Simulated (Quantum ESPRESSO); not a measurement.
# AlN (P6_3mc): converging a phonon run, part 8 of 9

Aim: how the phonons of AlN (P6_3mc) move with one setting, and at what cost.

Quantum ESPRESSO 7.5; DFT LDA, scalar-relativistic, plane waves, PseudoDojo norm-conserving pseudopotentials.

So far. Step 56 (Zone-centre response, conv_thr 1e-12 Ry): The highest optical mode without the LO-TO term lies at 735.9 cm⁻¹, +0.0 from the run before, and the lowest at 241.6 cm⁻¹; 71 response iterations. Step 57 (The series together: conv_thr): The optical modes lie up to 54.6 cm⁻¹ from the reference run of the series, and 0.04 cm⁻¹ in the run next to it. These are the frequencies of ph.x before the sum rule. The relaxed cell has a = 3.082, c = 4.933 Å (conventional setting).

The database entry behind the starting cell differs from later determinations by our own check (inner coordinate u about 0.002 short), so it need not match the best structure at ambient conditions.

## (58) Linear response at Γ, tr2_ph 1e-08

tr2_ph bounds the squared change of the induced potential; errors in the frequencies go with its root.

It starts from a fresh copy of the ground state of step 55.

ph.in reads:

```
phonons
&INPUTPH
  prefix = 'x'
  outdir = './tmp'
  fildyn = 's.dyn'
  tr2_ph = 1.0d-08
  epsil  = .true.
/
0.000000000000 0.000000000000 0.000000000000
```

On the command line:

```bash
OMP_NUM_THREADS=1 mpirun -n 8 ph.x -nk 8 -in ph.in > ph.out
```

The program printed:

```text
[banners, grids, parts of the stress and lines that vanish by symmetry left out]
[banner, memory and clock lines left out]
Program PHONON v.7.5

[...]
Exchange-correlation= PW
                           (   1   4   0   0   0   0   0)
[...]
kinetic-energy cut-off    =      84.0000  Ry
     charge density cut-off    =     336.0000  Ry
     convergence threshold     =      1.0E-08
[...]
Exchange-correlation= PW
                           (   1   4   0   0   0   0   0)
[...]
q = (   0.0000000   0.0000000   0.0000000 )
     13 Sym.Ops. (with q -> -q+G )
     G cutoff =  288.7026  (  28315 G-vectors)     FFT grid: ( 36, 36, 60)
     number of k points=    48
[...]
Mode symmetry, C_6v (6mm)  point group:
[...]
Dielectric constant
[...]
End of electric fields calculation
          Dielectric constant in cartesian axis
          (       4.367665255       0.000000000       0.000000000 )
[...]
freq (    2) =      10.207012 [THz] =     340.469262 [cm-1]
     freq (    3) =      10.207012 [THz] =     340.469262 [cm-1]
     freq (    4) =      10.563478 [THz] =     352.359708 [cm-1]
     freq (    5) =      10.563478 [THz] =     352.359708 [cm-1]
     freq (    6) =      13.461189 [THz] =     449.016928 [cm-1]
     freq (    7) =      15.953024 [THz] =     532.135611 [cm-1]
     freq (    8) =      21.780869 [THz] =     726.531581 [cm-1]
     freq (    9) =      31.248293 [THz] =    1042.330862 [cm-1]
     freq (   10) =      31.248293 [THz] =    1042.330862 [cm-1]
     freq (   11) =      35.133121 [THz] =    1171.914782 [cm-1]
     freq (   12) =      35.133121 [THz] =    1171.914782 [cm-1]
[...]
Mode symmetry, C_6v (6mm)  point group:
     freq (   1-   1) =        240.7  [cm-1]   --> A_1             I+R
     freq (   2-   3) =        340.5  [cm-1]   --> E_1             I+R
     freq (   4-   5) =        352.4  [cm-1]   --> E_2             R
     freq (   6-   6) =        449.0  [cm-1]   --> A_1             I+R
     freq (   7-   7) =        532.1  [cm-1]   --> B_1
     freq (   8-   8) =        726.5  [cm-1]   --> B_1
     freq (   9-  10) =       1042.3  [cm-1]   --> E_1             I+R
     freq (  11-  12) =       1171.9  [cm-1]   --> E_2             R
```

Run time: 40 s. Hardware: 8 MPI ranks of Arm Neoverse V1, shared host; 5.3 min of CPU time.

## (59) Zone-centre response, tr2_ph 1e-10

It starts from a fresh copy of the ground state of step 55.

Changes to ph.in since step 58:

```diff
@@ -5,3 +5,3 @@
   fildyn = 's.dyn'
-  tr2_ph = 1.0d-08
+  tr2_ph = 1.0d-10
   epsil  = .true.
```

The program printed:

```text
[banners, grids, parts of the stress and lines that vanish by symmetry left out]
[banner, memory and clock lines left out]
Program PHONON v.7.5

[...]
Exchange-correlation= PW
                           (   1   4   0   0   0   0   0)
[...]
kinetic-energy cut-off    =      84.0000  Ry
     charge density cut-off    =     336.0000  Ry
     convergence threshold     =      1.0E-10
[...]
Exchange-correlation= PW
                           (   1   4   0   0   0   0   0)
[...]
q = (   0.0000000   0.0000000   0.0000000 )
     13 Sym.Ops. (with q -> -q+G )
     G cutoff =  288.7026  (  28315 G-vectors)     FFT grid: ( 36, 36, 60)
     number of k points=    48
[...]
Mode symmetry, C_6v (6mm)  point group:
[...]
Dielectric constant
[...]
End of electric fields calculation
          Dielectric constant in cartesian axis
          (       4.349507389       0.000000000       0.000000000 )
[...]
freq (    2) =      -5.817608 [THz] =    -194.054514 [cm-1]
     freq (    3) =      -0.586460 [THz] =     -19.562194 [cm-1]
     freq (    4) =       5.155601 [THz] =     171.972325 [cm-1]
     freq (    5) =       5.155601 [THz] =     171.972325 [cm-1]
     freq (    6) =      16.681646 [THz] =     556.439811 [cm-1]
     freq (    7) =      18.543553 [THz] =     618.546364 [cm-1]
     freq (    8) =      18.543553 [THz] =     618.546364 [cm-1]
     freq (    9) =      18.564562 [THz] =     619.247147 [cm-1]
     freq (   10) =      18.965962 [THz] =     632.636404 [cm-1]
     freq (   11) =      18.965962 [THz] =     632.636404 [cm-1]
     freq (   12) =      21.743602 [THz] =     725.288504 [cm-1]
[...]
Mode symmetry, C_6v (6mm)  point group:
     freq (   1-   2) =       -194.1  [cm-1]   --> E_1             I+R
     freq (   3-   3) =        -19.6  [cm-1]   --> A_1             I+R
     freq (   4-   5) =        172.0  [cm-1]   --> E_2             R
     freq (   6-   6) =        556.4  [cm-1]   --> B_1
     freq (   7-   8) =        618.5  [cm-1]   --> E_2             R
     freq (   9-   9) =        619.2  [cm-1]   --> A_1             I+R
     freq (  10-  11) =        632.6  [cm-1]   --> E_1             I+R
     freq (  12-  12) =        725.3  [cm-1]   --> B_1
```

Wall time 67 s (8 MPI ranks); 8.8 min of CPU time.

## (60) Linear response at Γ, tr2_ph 1e-12

It starts from a fresh copy of the ground state of step 55.

Changes to ph.in since step 59:

```diff
@@ -5,3 +5,3 @@
   fildyn = 's.dyn'
-  tr2_ph = 1.0d-10
+  tr2_ph = 1.0d-12
   epsil  = .true.
```

The program printed:

```text
[banners, grids, parts of the stress and lines that vanish by symmetry left out]
[banner, memory and clock lines left out]
Program PHONON v.7.5

[...]
Exchange-correlation= PW
                           (   1   4   0   0   0   0   0)
[...]
kinetic-energy cut-off    =      84.0000  Ry
     charge density cut-off    =     336.0000  Ry
     convergence threshold     =      1.0E-12
[...]
Exchange-correlation= PW
                           (   1   4   0   0   0   0   0)
[...]
q = (   0.0000000   0.0000000   0.0000000 )
     13 Sym.Ops. (with q -> -q+G )
     G cutoff =  288.7026  (  28315 G-vectors)     FFT grid: ( 36, 36, 60)
     number of k points=    48
[...]
Mode symmetry, C_6v (6mm)  point group:
[...]
Dielectric constant
[...]
End of electric fields calculation
          Dielectric constant in cartesian axis
          (       4.347355999       0.000000000       0.000000000 )
[...]
freq (    2) =      -0.646867 [THz] =     -21.577151 [cm-1]
     freq (    3) =      -0.453782 [THz] =     -15.136549 [cm-1]
     freq (    4) =       7.231110 [THz] =     241.203853 [cm-1]
     freq (    5) =       7.231110 [THz] =     241.203853 [cm-1]
     freq (    6) =      16.635100 [THz] =     554.887225 [cm-1]
     freq (    7) =      18.739652 [THz] =     625.087511 [cm-1]
     freq (    8) =      20.170536 [THz] =     672.816652 [cm-1]
     freq (    9) =      20.170536 [THz] =     672.816652 [cm-1]
     freq (   10) =      20.469675 [THz] =     682.794854 [cm-1]
     freq (   11) =      20.469675 [THz] =     682.794854 [cm-1]
     freq (   12) =      22.058565 [THz] =     735.794536 [cm-1]
[...]
Mode symmetry, C_6v (6mm)  point group:
     freq (   1-   2) =        -21.6  [cm-1]   --> E_1             I+R
     freq (   3-   3) =        -15.1  [cm-1]   --> A_1             I+R
     freq (   4-   5) =        241.2  [cm-1]   --> E_2             R
     freq (   6-   6) =        554.9  [cm-1]   --> B_1
     freq (   7-   7) =        625.1  [cm-1]   --> A_1             I+R
     freq (   8-   9) =        672.8  [cm-1]   --> E_2             R
     freq (  10-  11) =        682.8  [cm-1]   --> E_1             I+R
     freq (  12-  12) =        735.8  [cm-1]   --> B_1
```

The job ended after 88 s (8 MPI ranks).

## (61) Zone-centre response, tr2_ph 1e-14

It starts from a fresh copy of the ground state of step 55.

Changes to ph.in since step 60:

```diff
@@ -5,3 +5,3 @@
   fildyn = 's.dyn'
-  tr2_ph = 1.0d-12
+  tr2_ph = 1.0d-14
   epsil  = .true.
```

The program printed:

```text
[banners, grids, parts of the stress and lines that vanish by symmetry left out]
[banner, memory and clock lines left out]
Program PHONON v.7.5

[...]
Exchange-correlation= PW
                           (   1   4   0   0   0   0   0)
[...]
kinetic-energy cut-off    =      84.0000  Ry
     charge density cut-off    =     336.0000  Ry
     convergence threshold     =      1.0E-14
[...]
Exchange-correlation= PW
                           (   1   4   0   0   0   0   0)
[...]
q = (   0.0000000   0.0000000   0.0000000 )
     13 Sym.Ops. (with q -> -q+G )
     G cutoff =  288.7026  (  28315 G-vectors)     FFT grid: ( 36, 36, 60)
     number of k points=    48
[...]
Mode symmetry, C_6v (6mm)  point group:
[...]
Dielectric constant
[...]
End of electric fields calculation
          Dielectric constant in cartesian axis
          (       4.347546047       0.000000000       0.000000000 )
[...]
freq (    2) =       0.183817 [THz] =       6.131459 [cm-1]
     freq (    3) =       0.183817 [THz] =       6.131459 [cm-1]
     freq (    4) =       7.240116 [THz] =     241.504260 [cm-1]
     freq (    5) =       7.240116 [THz] =     241.504260 [cm-1]
     freq (    6) =      16.634790 [THz] =     554.876881 [cm-1]
     freq (    7) =      18.746897 [THz] =     625.329159 [cm-1]
     freq (    8) =      20.165974 [THz] =     672.664489 [cm-1]
     freq (    9) =      20.165974 [THz] =     672.664489 [cm-1]
     freq (   10) =      20.490389 [THz] =     683.485796 [cm-1]
     freq (   11) =      20.490389 [THz] =     683.485796 [cm-1]
     freq (   12) =      22.058569 [THz] =     735.794660 [cm-1]
[...]
Mode symmetry, C_6v (6mm)  point group:
     freq (   1-   1) =          4.0  [cm-1]   --> A_1             I+R
     freq (   2-   3) =          6.1  [cm-1]   --> E_1             I+R
     freq (   4-   5) =        241.5  [cm-1]   --> E_2             R
     freq (   6-   6) =        554.9  [cm-1]   --> B_1
     freq (   7-   7) =        625.3  [cm-1]   --> A_1             I+R
     freq (   8-   9) =        672.7  [cm-1]   --> E_2             R
     freq (  10-  11) =        683.5  [cm-1]   --> E_1             I+R
     freq (  12-  12) =        735.8  [cm-1]   --> B_1
```

It took 1.7 min on 8 MPI ranks; 14 min of CPU time.

## (62) Linear response at Γ, tr2_ph 1e-16

It starts from a fresh copy of the ground state of step 55.

Changes to ph.in since step 61:

```diff
@@ -5,3 +5,3 @@
   fildyn = 's.dyn'
-  tr2_ph = 1.0d-14
+  tr2_ph = 1.0d-16
   epsil  = .true.
```

The program printed:

```text
[banners, grids, parts of the stress and lines that vanish by symmetry left out]
[banner, memory and clock lines left out]
Program PHONON v.7.5

[...]
Exchange-correlation= PW
                           (   1   4   0   0   0   0   0)
[...]
kinetic-energy cut-off    =      84.0000  Ry
     charge density cut-off    =     336.0000  Ry
     convergence threshold     =      1.0E-16
[...]
Exchange-correlation= PW
                           (   1   4   0   0   0   0   0)
[...]
q = (   0.0000000   0.0000000   0.0000000 )
     13 Sym.Ops. (with q -> -q+G )
     G cutoff =  288.7026  (  28315 G-vectors)     FFT grid: ( 36, 36, 60)
     number of k points=    48
[...]
Mode symmetry, C_6v (6mm)  point group:
[...]
Dielectric constant
[...]
End of electric fields calculation
          Dielectric constant in cartesian axis
          (       4.347559477       0.000000000       0.000000000 )
[...]
freq (    2) =      -0.108370 [THz] =      -3.614836 [cm-1]
     freq (    3) =      -0.049956 [THz] =      -1.666355 [cm-1]
     freq (    4) =       7.240569 [THz] =     241.519376 [cm-1]
     freq (    5) =       7.240569 [THz] =     241.519376 [cm-1]
     freq (    6) =      16.634187 [THz] =     554.856766 [cm-1]
     freq (    7) =      18.747782 [THz] =     625.358710 [cm-1]
     freq (    8) =      20.169911 [THz] =     672.795806 [cm-1]
     freq (    9) =      20.169911 [THz] =     672.795806 [cm-1]
     freq (   10) =      20.492182 [THz] =     683.545623 [cm-1]
     freq (   11) =      20.492182 [THz] =     683.545623 [cm-1]
     freq (   12) =      22.061519 [THz] =     735.893047 [cm-1]
[...]
Mode symmetry, C_6v (6mm)  point group:
     freq (   1-   2) =         -3.6  [cm-1]   --> E_1             I+R
     freq (   3-   3) =         -1.7  [cm-1]   --> A_1             I+R
     freq (   4-   5) =        241.5  [cm-1]   --> E_2             R
     freq (   6-   6) =        554.9  [cm-1]   --> B_1
     freq (   7-   7) =        625.4  [cm-1]   --> A_1             I+R
     freq (   8-   9) =        672.8  [cm-1]   --> E_2             R
     freq (  10-  11) =        683.5  [cm-1]   --> E_1             I+R
     freq (  12-  12) =        735.9  [cm-1]   --> B_1
```

The job ended after 2.1 min (8 MPI ranks; 17 min of CPU time).

The highest optical mode without the LO-TO term lies at 735.9 cm⁻¹, +0.1 from the run before, and the lowest at 241.5 cm⁻¹; 62 response iterations.

## (63) Linear response at Γ, tr2_ph 1e-18

It starts from a fresh copy of the ground state of step 55.

Changes to ph.in since step 62:

```diff
@@ -5,3 +5,3 @@
   fildyn = 's.dyn'
-  tr2_ph = 1.0d-16
+  tr2_ph = 1.0d-18
   epsil  = .true.
```

The program printed:

```text
[banners, grids, parts of the stress and lines that vanish by symmetry left out]
[banner, memory and clock lines left out]
Program PHONON v.7.5

[...]
Exchange-correlation= PW
                           (   1   4   0   0   0   0   0)
[...]
kinetic-energy cut-off    =      84.0000  Ry
     charge density cut-off    =     336.0000  Ry
     convergence threshold     =      1.0E-18
[...]
Exchange-correlation= PW
                           (   1   4   0   0   0   0   0)
[...]
q = (   0.0000000   0.0000000   0.0000000 )
     13 Sym.Ops. (with q -> -q+G )
     G cutoff =  288.7026  (  28315 G-vectors)     FFT grid: ( 36, 36, 60)
     number of k points=    48
[...]
Mode symmetry, C_6v (6mm)  point group:
[...]
Dielectric constant
[...]
End of electric fields calculation
          Dielectric constant in cartesian axis
          (       4.347561386       0.000000000       0.000000000 )
[...]
freq (    2) =      -0.032252 [THz] =      -1.075801 [cm-1]
     freq (    3) =      -0.032252 [THz] =      -1.075801 [cm-1]
     freq (    4) =       7.241375 [THz] =     241.546254 [cm-1]
     freq (    5) =       7.241375 [THz] =     241.546254 [cm-1]
     freq (    6) =      16.634250 [THz] =     554.858866 [cm-1]
     freq (    7) =      18.747813 [THz] =     625.359744 [cm-1]
     freq (    8) =      20.169796 [THz] =     672.791973 [cm-1]
     freq (    9) =      20.169796 [THz] =     672.791973 [cm-1]
     freq (   10) =      20.491857 [THz] =     683.534785 [cm-1]
     freq (   11) =      20.491857 [THz] =     683.534785 [cm-1]
     freq (   12) =      22.061518 [THz] =     735.893042 [cm-1]
[...]
Mode symmetry, C_6v (6mm)  point group:
     freq (   1-   1) =         -1.1  [cm-1]   --> A_1             I+R
     freq (   2-   3) =         -1.1  [cm-1]   --> E_1             I+R
     freq (   4-   5) =        241.5  [cm-1]   --> E_2             R
     freq (   6-   6) =        554.9  [cm-1]   --> B_1
     freq (   7-   7) =        625.4  [cm-1]   --> A_1             I+R
     freq (   8-   9) =        672.8  [cm-1]   --> E_2             R
     freq (  10-  11) =        683.5  [cm-1]   --> E_1             I+R
     freq (  12-  12) =        735.9  [cm-1]   --> B_1
```

Elapsed: 2.3 min, on 8 MPI ranks; 19 min of CPU time.

The highest optical mode without the LO-TO term lies at 735.9 cm⁻¹, +0.0 from the run before, and the lowest at 241.6 cm⁻¹; 71 response iterations.

## (64) Linear response at Γ, tr2_ph 1e-20

It starts from a fresh copy of the ground state of step 55.

Changes to ph.in since step 63:

```diff
@@ -5,3 +5,3 @@
   fildyn = 's.dyn'
-  tr2_ph = 1.0d-18
+  tr2_ph = 1.0d-20
   epsil  = .true.
```

The program printed:

```text
[banners, grids, parts of the stress and lines that vanish by symmetry left out]
[banner, memory and clock lines left out]
Program PHONON v.7.5

[...]
Exchange-correlation= PW
                           (   1   4   0   0   0   0   0)
[...]
kinetic-energy cut-off    =      84.0000  Ry
     charge density cut-off    =     336.0000  Ry
     convergence threshold     =      1.0E-20
[...]
Exchange-correlation= PW
                           (   1   4   0   0   0   0   0)
[...]
q = (   0.0000000   0.0000000   0.0000000 )
     13 Sym.Ops. (with q -> -q+G )
     G cutoff =  288.7026  (  28315 G-vectors)     FFT grid: ( 36, 36, 60)
     number of k points=    48
[...]
Mode symmetry, C_6v (6mm)  point group:
[...]
Dielectric constant
[...]
End of electric fields calculation
          Dielectric constant in cartesian axis
          (       4.347561295      -0.000000000       0.000000000 )
[...]
freq (    2) =      -0.032702 [THz] =      -1.090835 [cm-1]
     freq (    3) =      -0.032702 [THz] =      -1.090835 [cm-1]
     freq (    4) =       7.241354 [THz] =     241.545579 [cm-1]
     freq (    5) =       7.241354 [THz] =     241.545579 [cm-1]
     freq (    6) =      16.634246 [THz] =     554.858737 [cm-1]
     freq (    7) =      18.747821 [THz] =     625.360007 [cm-1]
     freq (    8) =      20.169771 [THz] =     672.791157 [cm-1]
     freq (    9) =      20.169771 [THz] =     672.791157 [cm-1]
     freq (   10) =      20.491852 [THz] =     683.534617 [cm-1]
     freq (   11) =      20.491852 [THz] =     683.534617 [cm-1]
     freq (   12) =      22.061525 [THz] =     735.893269 [cm-1]
[...]
Mode symmetry, C_6v (6mm)  point group:
     freq (   1-   1) =         -1.1  [cm-1]   --> A_1             I+R
     freq (   2-   3) =         -1.1  [cm-1]   --> E_1             I+R
     freq (   4-   5) =        241.5  [cm-1]   --> E_2             R
     freq (   6-   6) =        554.9  [cm-1]   --> B_1
     freq (   7-   7) =        625.4  [cm-1]   --> A_1             I+R
     freq (   8-   9) =        672.8  [cm-1]   --> E_2             R
     freq (  10-  11) =        683.5  [cm-1]   --> E_1             I+R
     freq (  12-  12) =        735.9  [cm-1]   --> B_1
```

Run time: 2.6 min. Hardware: 8 MPI ranks; 21 min of CPU time.

The highest optical mode without the LO-TO term lies at 735.9 cm⁻¹, +0.0 from the run before, and the lowest at 241.6 cm⁻¹; 81 response iterations.

## (65) The series together: tr2_ph

No sum rule. Series, by row:

```tsv
tr2_ph	mode 1 (cm⁻¹)	mode 2 (cm⁻¹)	mode 3 (cm⁻¹)	mode 4 (cm⁻¹)	mode 5 (cm⁻¹)	mode 6 (cm⁻¹)	mode 7 (cm⁻¹)	mode 8 (cm⁻¹)	mode 9 (cm⁻¹)	mode 10 (cm⁻¹)	mode 11 (cm⁻¹)	mode 12 (cm⁻¹)	mean ε∞	pressure (GPa)	CPU time (s)
1.00e-8	240.7	340.5	340.5	352.4	352.4	449	532.1	726.5	1042	1042	1172	1172	4.44	0.01	389.3
1.00e-10	-194.1	-194.1	-19.56	172	172	556.4	618.5	618.5	619.2	632.6	632.6	725.3	4.422	0.01	602.6
1.00e-12	-21.58	-21.58	-15.14	241.2	241.2	554.9	625.1	672.8	672.8	682.8	682.8	735.8	4.42	0.01	772
1.00e-14	3.95	6.13	6.13	241.5	241.5	554.9	625.3	672.7	672.7	683.5	683.5	735.8	4.42	0.01	887.3
1.00e-16	-3.61	-3.61	-1.67	241.5	241.5	554.9	625.4	672.8	672.8	683.5	683.5	735.9	4.42	0.01	1062
1.00e-18	-1.11	-1.08	-1.08	241.6	241.6	554.9	625.4	672.8	672.8	683.5	683.5	735.9	4.42	0.01	1184
1.00e-20	-1.11	-1.09	-1.09	241.6	241.6	554.9	625.4	672.8	672.8	683.5	683.5	735.9	4.42	0.01	1334
```

Shifts of the modes along the series. Frequency less that of the tightest run against log10 tr2_ph:

```tsv
log10 tr2_ph	optical mode 5 (cm⁻¹)	optical mode 6 (cm⁻¹)	optical mode 7 (cm⁻¹)	optical mode 8 (cm⁻¹)	optical mode 9 (cm⁻¹)
-20.00	0	0	0	0	0
-18.00	0	0	0	0	0
-16.00	0.01	0.01	0.02	0.02	0
-14.00	-0.13	-0.13	-0.04	-0.04	-0.1
-12.00	0.03	0.03	-0.74	-0.74	-0.1
-10.00	-54.2	-53.5	-50.9	-50.9	-10.6
-8.00	53.7	370	359	488	436
```

The loosest runs are far off; in its optical modes the run next to the reference lies 0.00 cm⁻¹ from it.

(Part 8 of 9 ends here.)

[Host names and launcher messages were left out of these logs when they were recorded.]

[Logs are printed without paths, hosts, clocks, repeated set-up lines and the standing remarks that a program may print on its own settings, such as how far it seeks lower states.]

[Hosts, paths, dates, database ids (printed as entryN), source tags and the programs' standing remarks are cut or masked in the printed files.]
